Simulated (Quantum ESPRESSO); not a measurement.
# ZnCr2S4 (Kalininite): which magnetic order is lowest, part 2 of 3

Wanted: the moments of ZnCr2S4 (Kalininite) and the energy of each order that was tried.

Quantum ESPRESSO 7.5; PBE with U = 3.5 eV on Cr d (ortho-atomic projectors); plane waves with GBRV 1.5 PBE potentials, no spin-orbit coupling.

So far, absolute magnetization (μB): step 2 (run 1 (ferro ++++)) 14.7.

## 3. Start 2: antiferro ++−−

pw.in

```
&CONTROL
  calculation = 'scf'
  prefix = 'pwscf'
  outdir = './tmp'
  pseudo_dir = './pseudo'
  disk_io = 'nowf'
/
&SYSTEM
  ibrav = 0
  celldm(1) = 8
  nat = 14
  ntyp = 4
  ecutwfc = 40
  ecutrho = 280
  nbnd = 91
  occupations = 'smearing'
  smearing = 'fd'
  degauss = 0.00734986
  nspin = 2
  starting_magnetization(1) = 0
  starting_magnetization(2) = 0.2143
  starting_magnetization(3) = -0.2143
  starting_magnetization(4) = 0
/
&ELECTRONS
  conv_thr = 2.8d-08
  electron_maxstep = 150
  mixing_beta = 0.3
/
ATOMIC_SPECIES
Zn     65.3800 zn_pbe_v1.uspp.F.UPF
Cr1    51.9961 cr_pbe_v1.5.uspp.F.UPF
Cr2    51.9961 cr_pbe_v1.5.uspp.F.UPF
S      32.0600 s_pbe_v1.4.uspp.F.UPF
CELL_PARAMETERS alat
   0.0000000000000    1.1794253175321    1.1794253175321
   1.1794253175321    0.0000000000000    1.1794253175321
   1.1794253175321    1.1794253175321    0.0000000000000
ATOMIC_POSITIONS crystal
Zn      0.0000000000    0.0000000000    0.0000000000
Zn      0.2500000000    0.2500000000    0.2500000000
Cr1     0.6250000000    0.6250000000    0.6250000000
Cr1     0.1250000000    0.6250000000    0.6250000000
Cr2     0.6250000000    0.6250000000    0.1250000000
Cr2     0.6250000000    0.1250000000    0.6250000000
S       0.3842000000    0.3842000000    0.3842000000
S       0.4026000000    0.8658000000    0.8658000000
S       0.3842000000    0.3842000000    0.8474000000
S       0.8658000000    0.4026000000    0.8658000000
S       0.8474000000    0.3842000000    0.3842000000
S       0.8658000000    0.8658000000    0.8658000000
S       0.3842000000    0.8474000000    0.3842000000
S       0.8658000000    0.8658000000    0.4026000000
K_POINTS automatic
4 4 4 0 0 0
HUBBARD {ortho-atomic}
U Cr1-3d 3.5000
U Cr2-3d 3.5000
```

Run with:

```sh
$ OMP_NUM_THREADS=1 mpirun -n 2 pw.x -nk 2 -in pw.in > pw.out
```

What it wrote:

```text
[banner, memory and clock lines left out]
Program PWSCF v.7.5 starts

     Message from routine setup:
     using ibrav=0 with symmetry is DISCOURAGED, use correct ibrav instead

     bravais-lattice index     =            0
     lattice parameter (alat)  =       8.0000  a.u.
     unit-cell volume          =    1680.0078 (a.u.)^3
     number of atoms/cell      =           14
     number of atomic types    =            4
     number of electrons       =       144.00
     number of Kohn-Sham states=           91
     kinetic-energy cutoff     =      40.0000  Ry
     charge density cutoff     =     280.0000  Ry
     scf convergence threshold =      2.8E-08
     mixing beta               =       0.3000
     number of iterations used =            8  plain     mixing
     Exchange-correlation=  SLA  PW   PBX  PBC
                           (   1   4   3   4   0   0   0)
     Hubbard projectors: ortho-atomic
     Hubbard parameters of DFT+U (Dudarev formulation) in eV:
     U(Cr1-3d) =  3.5000
     U(Cr2-3d) =  3.5000

     Internal variables: lda_plus_u =T, lda_plus_u_kind = 0

     Internal variables: orbital_resolved =F, hub_pot_fix =F, apply_U = F

     celldm(1)=   8.000000  celldm(2)=   0.000000  celldm(3)=   0.000000
     celldm(4)=   0.000000  celldm(5)=   0.000000  celldm(6)=   0.000000

     crystal axes: (cart. coord. in units of alat)
               a(1) = (   0.000000   1.179425   1.179425 )
               a(2) = (   1.179425   0.000000   1.179425 )
               a(3) = (   1.179425   1.179425   0.000000 )

     reciprocal axes: (cart. coord. in units 2 pi/alat)
               b(1) = ( -0.423935  0.423935  0.423935 )
               b(2) = (  0.423935 -0.423935  0.423935 )
               b(3) = (  0.423935  0.423935 -0.423935 )

     PseudoPot. # 1 for Zn read from file:
     zn_pbe_v1.uspp.F.UPF
     Pseudo is Ultrasoft, Zval = 20.0

     PseudoPot. # 2 for Cr read from file:
     cr_pbe_v1.5.uspp.F.UPF
     Pseudo is Ultrasoft + core correction, Zval = 14.0

     PseudoPot. # 3 for Cr read from file:
     cr_pbe_v1.5.uspp.F.UPF
     Pseudo is Ultrasoft + core correction, Zval = 14.0

     PseudoPot. # 4 for S  read from file:
     s_pbe_v1.4.uspp.F.UPF
     Pseudo is Ultrasoft + core correction, Zval =  6.0

     atomic species   valence    mass     pseudopotential
     Zn               20.00    65.38000     Zn( 1.00)
     Cr1              14.00    51.99610     Cr( 1.00)
     Cr2              14.00    51.99610     Cr( 1.00)
     S                 6.00    32.06000     S ( 1.00)

     Starting magnetic structure
     atomic species   magnetization
     Zn              0.000
     Cr1             0.214
     Cr2            -0.214
     S               0.000

      8 Sym. Ops., with inversion, found ( 4 have fractional translation)

   Cartesian axes

     site n.     atom                  positions (alat units)
         1        Zn     tau(   1) = (   0.0000000   0.0000000   0.0000000  )
         2        Zn     tau(   2) = (   0.5897127   0.5897127   0.5897127  )
         3        Cr1    tau(   3) = (   1.4742816   1.4742816   1.4742816  )
         4        Cr1    tau(   4) = (   1.4742816   0.8845690   0.8845690  )
         5        Cr2    tau(   5) = (   0.8845690   0.8845690   1.4742816  )
         6        Cr2    tau(   6) = (   0.8845690   1.4742816   0.8845690  )
         7        S      tau(   7) = (   0.9062704   0.9062704   0.9062704  )
         8        S      tau(   8) = (   2.0422929   1.4959831   1.4959831  )
         9        S      tau(   9) = (   1.4525802   1.4525802   0.9062704  )
        10        S      tau(  10) = (   1.4959831   2.0422929   1.4959831  )
        11        S      tau(  11) = (   0.9062704   1.4525802   1.4525802  )
        12        S      tau(  12) = (   2.0422929   2.0422929   2.0422929  )
        13        S      tau(  13) = (   1.4525802   0.9062704   1.4525802  )
        14        S      tau(  14) = (   1.4959831   1.4959831   2.0422929  )

     number of k points=    18  Fermi-Dirac smearing, width (Ry)=  0.0073
                       cart. coord. in units 2pi/alat
        k(    1) = (   0.0000000   0.0000000   0.0000000), wk =   0.0156250
        k(    2) = (   0.1059838   0.1059838  -0.1059838), wk =   0.0625000
        k(    3) = (  -0.2119676  -0.2119676   0.2119676), wk =   0.0312500
        k(    4) = (   0.2119676   0.0000000   0.0000000), wk =   0.0312500
        k(    5) = (  -0.1059838  -0.3179515   0.3179515), wk =   0.0625000
        [... 13 further k-points ...]

     Dense  grid:   133019 G-vectors     FFT dimensions: (  72,  72,  72)

     Smooth grid:    57313 G-vectors     FFT dimensions: (  60,  60,  60)

     Check: negative core charge=   -0.000003
     Generating pointlists ...
     new r_m :   0.2262 (alat units)  1.8094 (a.u.) for type    1
     new r_m :   0.2346 (alat units)  1.8772 (a.u.) for type    2
     new r_m :   0.2346 (alat units)  1.8772 (a.u.) for type    3
     new r_m :   0.2262 (alat units)  1.8094 (a.u.) for type    4

     Initial potential from superposition of free atoms

     starting charge     139.9994, renormalised to     144.0000

     negative rho (up, down):  2.962E-03 2.962E-03

     STARTING HUBBARD OCCUPATIONS:

     =================== HUBBARD OCCUPATIONS ===================
     ------------------------ ATOM    3 ------------------------
     Tr[ns(  3)] (up, down, total) =   3.40000  0.00000  3.40000
     Atomic magnetic moment for atom   3 =   3.40000
     [... lines left out ...]
     ------------------------ ATOM    4 ------------------------
     Tr[ns(  4)] (up, down, total) =   3.40000  0.00000  3.40000
     Atomic magnetic moment for atom   4 =   3.40000
     [... lines left out ...]
     ------------------------ ATOM    5 ------------------------
     Tr[ns(  5)] (up, down, total) =   0.00000  3.40000  3.40000
     Atomic magnetic moment for atom   5 =  -3.40000
     [... lines left out ...]
     ------------------------ ATOM    6 ------------------------
     Tr[ns(  6)] (up, down, total) =   0.00000  3.40000  3.40000
     Atomic magnetic moment for atom   6 =  -3.40000
     [... lines left out ...]
     Number of occupied Hubbard levels =   13.6000

     Atomic wfc used for Hubbard projectors are orthogonalized

     Starting wfcs are   98 randomized atomic wfcs

     Self-consistent Calculation

     iteration #  1     ecut=    40.00 Ry     beta= 0.30
     Davidson diagonalization with overlap
     ethr =  1.00E-02,  avg # of iterations =  5.4

     =================== HUBBARD OCCUPATIONS ===================
     ------------------------ ATOM    3 ------------------------
     Tr[ns(  3)] (up, down, total) =   4.90283  3.11178  8.01461
     Atomic magnetic moment for atom   3 =   1.79106
     [... lines left out ...]
     ------------------------ ATOM    4 ------------------------
     Tr[ns(  4)] (up, down, total) =   4.90283  3.11178  8.01461
     Atomic magnetic moment for atom   4 =   1.79106
     [... lines left out ...]
     ------------------------ ATOM    5 ------------------------
     Tr[ns(  5)] (up, down, total) =   3.11317  4.90253  8.01570
     Atomic magnetic moment for atom   5 =  -1.78936
     [... lines left out ...]
     ------------------------ ATOM    6 ------------------------
     Tr[ns(  6)] (up, down, total) =   3.11317  4.90253  8.01570
     Atomic magnetic moment for atom   6 =  -1.78936
     [... lines left out ...]
     Number of occupied Hubbard levels =   32.0606

     negative rho (up, down):  1.506E-03 1.507E-03

     total energy              =   -1709.72471314 Ry
     estimated scf accuracy    <     245.64436457 Ry

     total magnetization       =    -0.00 Bohr mag/cell
     absolute magnetization    =     8.64 Bohr mag/cell

     iteration #  2     ecut=    40.00 Ry     beta= 0.30
     Davidson diagonalization with overlap
     ethr =  1.00E-02,  avg # of iterations =  4.6

     negative rho (up, down):  2.314E-03 2.315E-03

     total energy              =   -1811.97314681 Ry
     estimated scf accuracy    <     266.63249081 Ry

     total magnetization       =    -0.00 Bohr mag/cell
     absolute magnetization    =     0.72 Bohr mag/cell

     [... further iterations left out ...]

     iteration # 20     ecut=    40.00 Ry     beta= 0.30
     Davidson diagonalization with overlap
     ethr =  6.81E-11,  avg # of iterations =  3.5

     negative rho (up, down):  7.058E-03 7.058E-03

     total energy              =   -1818.09713026 Ry
     estimated scf accuracy    <       0.00000004 Ry

     total magnetization       =     0.00 Bohr mag/cell
     absolute magnetization    =    14.14 Bohr mag/cell

     iteration # 21     ecut=    40.00 Ry     beta= 0.30
     Davidson diagonalization with overlap
     ethr =  2.94E-11,  avg # of iterations =  2.4

     negative rho (up, down):  7.059E-03 7.059E-03

     Magnetic moment per site  (integrated on atomic sphere of radius R)
     atom   1 (R=0.226)  charge= 18.1012  magn=  0.0000
     atom   2 (R=0.226)  charge= 18.1012  magn=  0.0000
     atom   3 (R=0.235)  charge= 11.8637  magn=  2.8761
     atom   4 (R=0.235)  charge= 11.8637  magn=  2.8761
     atom   5 (R=0.235)  charge= 11.8637  magn= -2.8761
     atom   6 (R=0.235)  charge= 11.8637  magn= -2.8761
     atom   7 (R=0.226)  charge=  3.9285  magn=  0.0365
     atom   8 (R=0.226)  charge=  3.9285  magn=  0.0365
     atom   9 (R=0.226)  charge=  3.9285  magn= -0.0365
     atom  10 (R=0.226)  charge=  3.9285  magn= -0.0365
     atom  11 (R=0.226)  charge=  3.9285  magn=  0.0365
     atom  12 (R=0.226)  charge=  3.9285  magn=  0.0365
     atom  13 (R=0.226)  charge=  3.9285  magn= -0.0365
     atom  14 (R=0.226)  charge=  3.9285  magn= -0.0365

     End of self-consistent calculation

     =================== HUBBARD OCCUPATIONS ===================
     ------------------------ ATOM    3 ------------------------
     Tr[ns(  3)] (up, down, total) =   3.81079  0.55250  4.36329
     Atomic magnetic moment for atom   3 =   3.25829
     [... lines left out ...]
     ------------------------ ATOM    4 ------------------------
     Tr[ns(  4)] (up, down, total) =   3.81079  0.55250  4.36329
     Atomic magnetic moment for atom   4 =   3.25829
     [... lines left out ...]
     ------------------------ ATOM    5 ------------------------
     Tr[ns(  5)] (up, down, total) =   0.55250  3.81079  4.36330
     Atomic magnetic moment for atom   5 =  -3.25829
     [... lines left out ...]
     ------------------------ ATOM    6 ------------------------
     Tr[ns(  6)] (up, down, total) =   0.55250  3.81079  4.36330
     Atomic magnetic moment for atom   6 =  -3.25829
     [... lines left out ...]
     Number of occupied Hubbard levels =   17.4532

     [... lines left out ...]
     the Fermi energy is     9.0168 ev

!    total energy              =   -1818.09713033 Ry
     estimated scf accuracy    <          2.7E-09 Ry
     smearing contrib. (-TS)   =      -0.00007540 Ry
     internal energy E=F+TS    =   -1818.09705493 Ry

     The total energy is F=E-TS. E is the sum of the following terms:
     one-electron contribution =   -1350.47706681 Ry
     hartree contribution      =     724.16576131 Ry
     xc contribution           =    -242.63640313 Ry
     ewald contribution        =    -949.66606547 Ry
     Hubbard energy            =       0.51671917 Ry

     total magnetization       =    -0.00 Bohr mag/cell
     absolute magnetization    =    14.14 Bohr mag/cell

     convergence has been achieved in  21 iterations
```

Elapsed: 13 min, on 2 MPI ranks of Arm Neoverse V2, shared host; peak memory 1.2 GiB; 27 min of CPU time.

Spin moment in the atom's sphere by atom:

```
atom  spin moment in the atom's sphere (μB)
 Zn1                                   0.00
 Zn2                                   0.00
 Cr3                                   2.88
 Cr4                                   2.88
 Cr5                                  -2.88
 Cr6                                  -2.88
  S7                                   0.04
  S8                                   0.04
  S9                                  -0.04
 S10                                  -0.04
 S11                                   0.04
 S12                                   0.04
 S13                                  -0.04
 S14                                  -0.04
```

Read from the output:

```
smearing term TS       : 0.001026 eV
magnetization          : 0 μB
absolute magnetization : 14.14 μB
final state            : antiferromagnetic
```

Spin density in the ac plane at fractional y = 0.384, with atoms of S within 0.2 Å of it.

Ten even steps from '_' (-0.050 e/Å³) to '@' (0.054 e/Å³), each cell a mean:
```
========--==**++----========--++%%##==--
--======::..--++::..--======::..--==::..
..==++==--__..----__..==++==--__..----__
::==++**++--..--==::::==++**++--..--==::
--==**##**++====**++====**##**++==--====
==++**##%%##++++++++++++**##%%##++======
==++++**####**++========++**####**++====
====++++****++++==------==++++**++++++==
==================--::::--==============
==========::::--====--::--====::::--====
==========::..--++**==--==++**==::..--==
==============++**@@##++==++##%%++++====
++======++++++++++@@@@**====**@@##++++++
++++======++++++++##%%**==--==##%%**++++
============++====++++++--::::==++++====
========================--::..::--======
========================--::::::--======
========++++++============--------======
========++++++++==============++++======
==========++**++============++##%%**====
```
Columns run along a (7.1 Å), rows up along c (7.1 Å). Atoms in or near the plane, at fractional coordinates: S at (0.38, 0.38), S at (0.38, 0.85), S at (0.87, 0.87), S at (0.85, 0.38).

Valence density in the ac plane at fractional y = 0.384, with atoms of S within 0.2 Å of it. It is the smooth field of the valence electrons, not physical close to the nuclei.

Ten even steps from '_' (0.0 e/Å³) to '@' (1.1 e/Å³), each cell a mean:
```
______..--##@@@@**::______..==%%@@@@##--
::____..--%%%%##%%**::____..--%%####%%##
++..____::##%%%%%%@@++..____::##%%%%##@@
##::..__..++@@%%##%%%%--..__..==%%%%##@@
**--..____::++@@@@@@%%==..____..==##%%%%
--::..____..::==**##++--..______..::--==
..__________....::--::::..__________....
________..........................______
________::------....____..::--==--..____
______..--**%%##==::____..::++%%%%++::__
______..--%%@@%%@@++::....--##@@%%@@**::
::____..--%%%%####@@==....::**@@##%%%%**
==......::**@@%%##%%##--....==@@%%%%##@@
++::::::::--##@@%%@@%%--....::++@@%%%%@@
==----++++----**%%%%**--..__..::++##%%##
::::::**@@++::::------::..______..::----
......--**++::........______________....
______..::--::..____________......______
______..::--::..____________::--::..____
______..::==++==::________..--**##++::__
```
Columns run along a (7.1 Å), rows up along c (7.1 Å). Atoms in or near the plane, at fractional coordinates: S at (0.38, 0.38), S at (0.38, 0.85), S at (0.87, 0.87), S at (0.85, 0.38).

## 4. Run 3, typed as ferri +++−

Changes to pw.in since step 3:

```diff
@@ -14,3 +14,3 @@
   ecutrho = 280
-  nbnd = 91
+  nbnd = 94
   occupations = 'smearing'
@@ -43,3 +43,3 @@
 Cr1     0.1250000000    0.6250000000    0.6250000000
-Cr2     0.6250000000    0.6250000000    0.1250000000
+Cr1     0.6250000000    0.6250000000    0.1250000000
 Cr2     0.6250000000    0.1250000000    0.6250000000
```

What it wrote:

```text
     [... lines left out ...]
Program PWSCF v.7.5 starts
     [... lines left out ...]
     number of atoms/cell      =           14
     [... lines left out ...]
     number of electrons       =       144.00
     number of Kohn-Sham states=           94
     kinetic-energy cutoff     =      40.0000  Ry
     charge density cutoff     =     280.0000  Ry
     scf convergence threshold =      2.8E-08
     [... lines left out ...]
     12 Sym. Ops., with inversion, found ( 6 have fractional translation)
     [... lines left out ...]
     number of k points=    13  Fermi-Dirac smearing, width (Ry)=  0.0073
     [... lines left out ...]
     iteration # 20     ecut=    40.00 Ry     beta= 0.30
     [... lines left out ...]
     Magnetic moment per site  (integrated on atomic sphere of radius R)
     atom   1 (R=0.226)  charge= 18.1011  magn=  0.0014
     atom   2 (R=0.226)  charge= 18.1011  magn=  0.0014
     atom   3 (R=0.235)  charge= 11.8656  magn=  2.9043
     atom   4 (R=0.235)  charge= 11.8656  magn=  2.9043
     atom   5 (R=0.235)  charge= 11.8656  magn=  2.9043
     atom   6 (R=0.235)  charge= 11.8612  magn= -2.8469
     atom   7 (R=0.226)  charge=  3.9284  magn= -0.0423
     atom   8 (R=0.226)  charge=  3.9284  magn= -0.0423
     atom   9 (R=0.226)  charge=  3.9284  magn= -0.0423
     atom  10 (R=0.226)  charge=  3.9277  magn= -0.1148
     atom  11 (R=0.226)  charge=  3.9284  magn= -0.0423
     atom  12 (R=0.226)  charge=  3.9284  magn= -0.0423
     atom  13 (R=0.226)  charge=  3.9277  magn= -0.1148
     atom  14 (R=0.226)  charge=  3.9284  magn= -0.0423
     [... lines left out ...]
     Tr[ns(  3)] (up, down, total) =   3.82425  0.54022  4.36447
     [... lines left out ...]
     Tr[ns(  4)] (up, down, total) =   3.82425  0.54022  4.36447
     [... lines left out ...]
     Tr[ns(  5)] (up, down, total) =   3.82425  0.54022  4.36447
     [... lines left out ...]
     Tr[ns(  6)] (up, down, total) =   0.56496  3.79620  4.36116
     [... lines left out ...]
     the Fermi energy is     9.0262 ev
!    total energy              =   -1818.09996156 Ry
     estimated scf accuracy    <       0.00000002 Ry
     smearing contrib. (-TS)   =      -0.00008060 Ry
     [... lines left out ...]
     total magnetization       =     6.00 Bohr mag/cell
     absolute magnetization    =    14.29 Bohr mag/cell
     convergence has been achieved in  20 iterations
```

It took 10 min on 2 MPI ranks; peak memory 1.1 GiB; 20 min of CPU time.

Spin moment in the atom's sphere by atom:

```
atom  spin moment in the atom's sphere (μB)
 Zn1                                   0.00
 Zn2                                   0.00
 Cr3                                   2.90
 Cr4                                   2.90
 Cr5                                   2.90
 Cr6                                  -2.85
  S7                                  -0.04
  S8                                  -0.04
  S9                                  -0.04
 S10                                  -0.11
 S11                                  -0.04
 S12                                  -0.04
 S13                                  -0.11
 S14                                  -0.04
```

Read from the output:

| Quantity | Value |
| --- | --- |
| smearing term TS | 0.001097 eV |
| magnetization | 6 μB |
| absolute magnetization | 14.29 μB |
| final state | ferrimagnetic |

(Continued in part 3 of 3.)

[Logs and program files are shortened in this print: banners, set-up blocks, solver, clock and traceback lines can be left out without a mark of their own.]

[Logs are printed without paths, hosts, clocks, repeated set-up lines and the standing remarks that a program may print on its own settings, such as how far it seeks lower states.]

[Hosts, paths, dates, database ids (printed as entryN), source tags and the programs' standing remarks are cut or masked in the printed files.]

[Where a cell is said to come from a database of computed structures, the database is the Materials Project.]
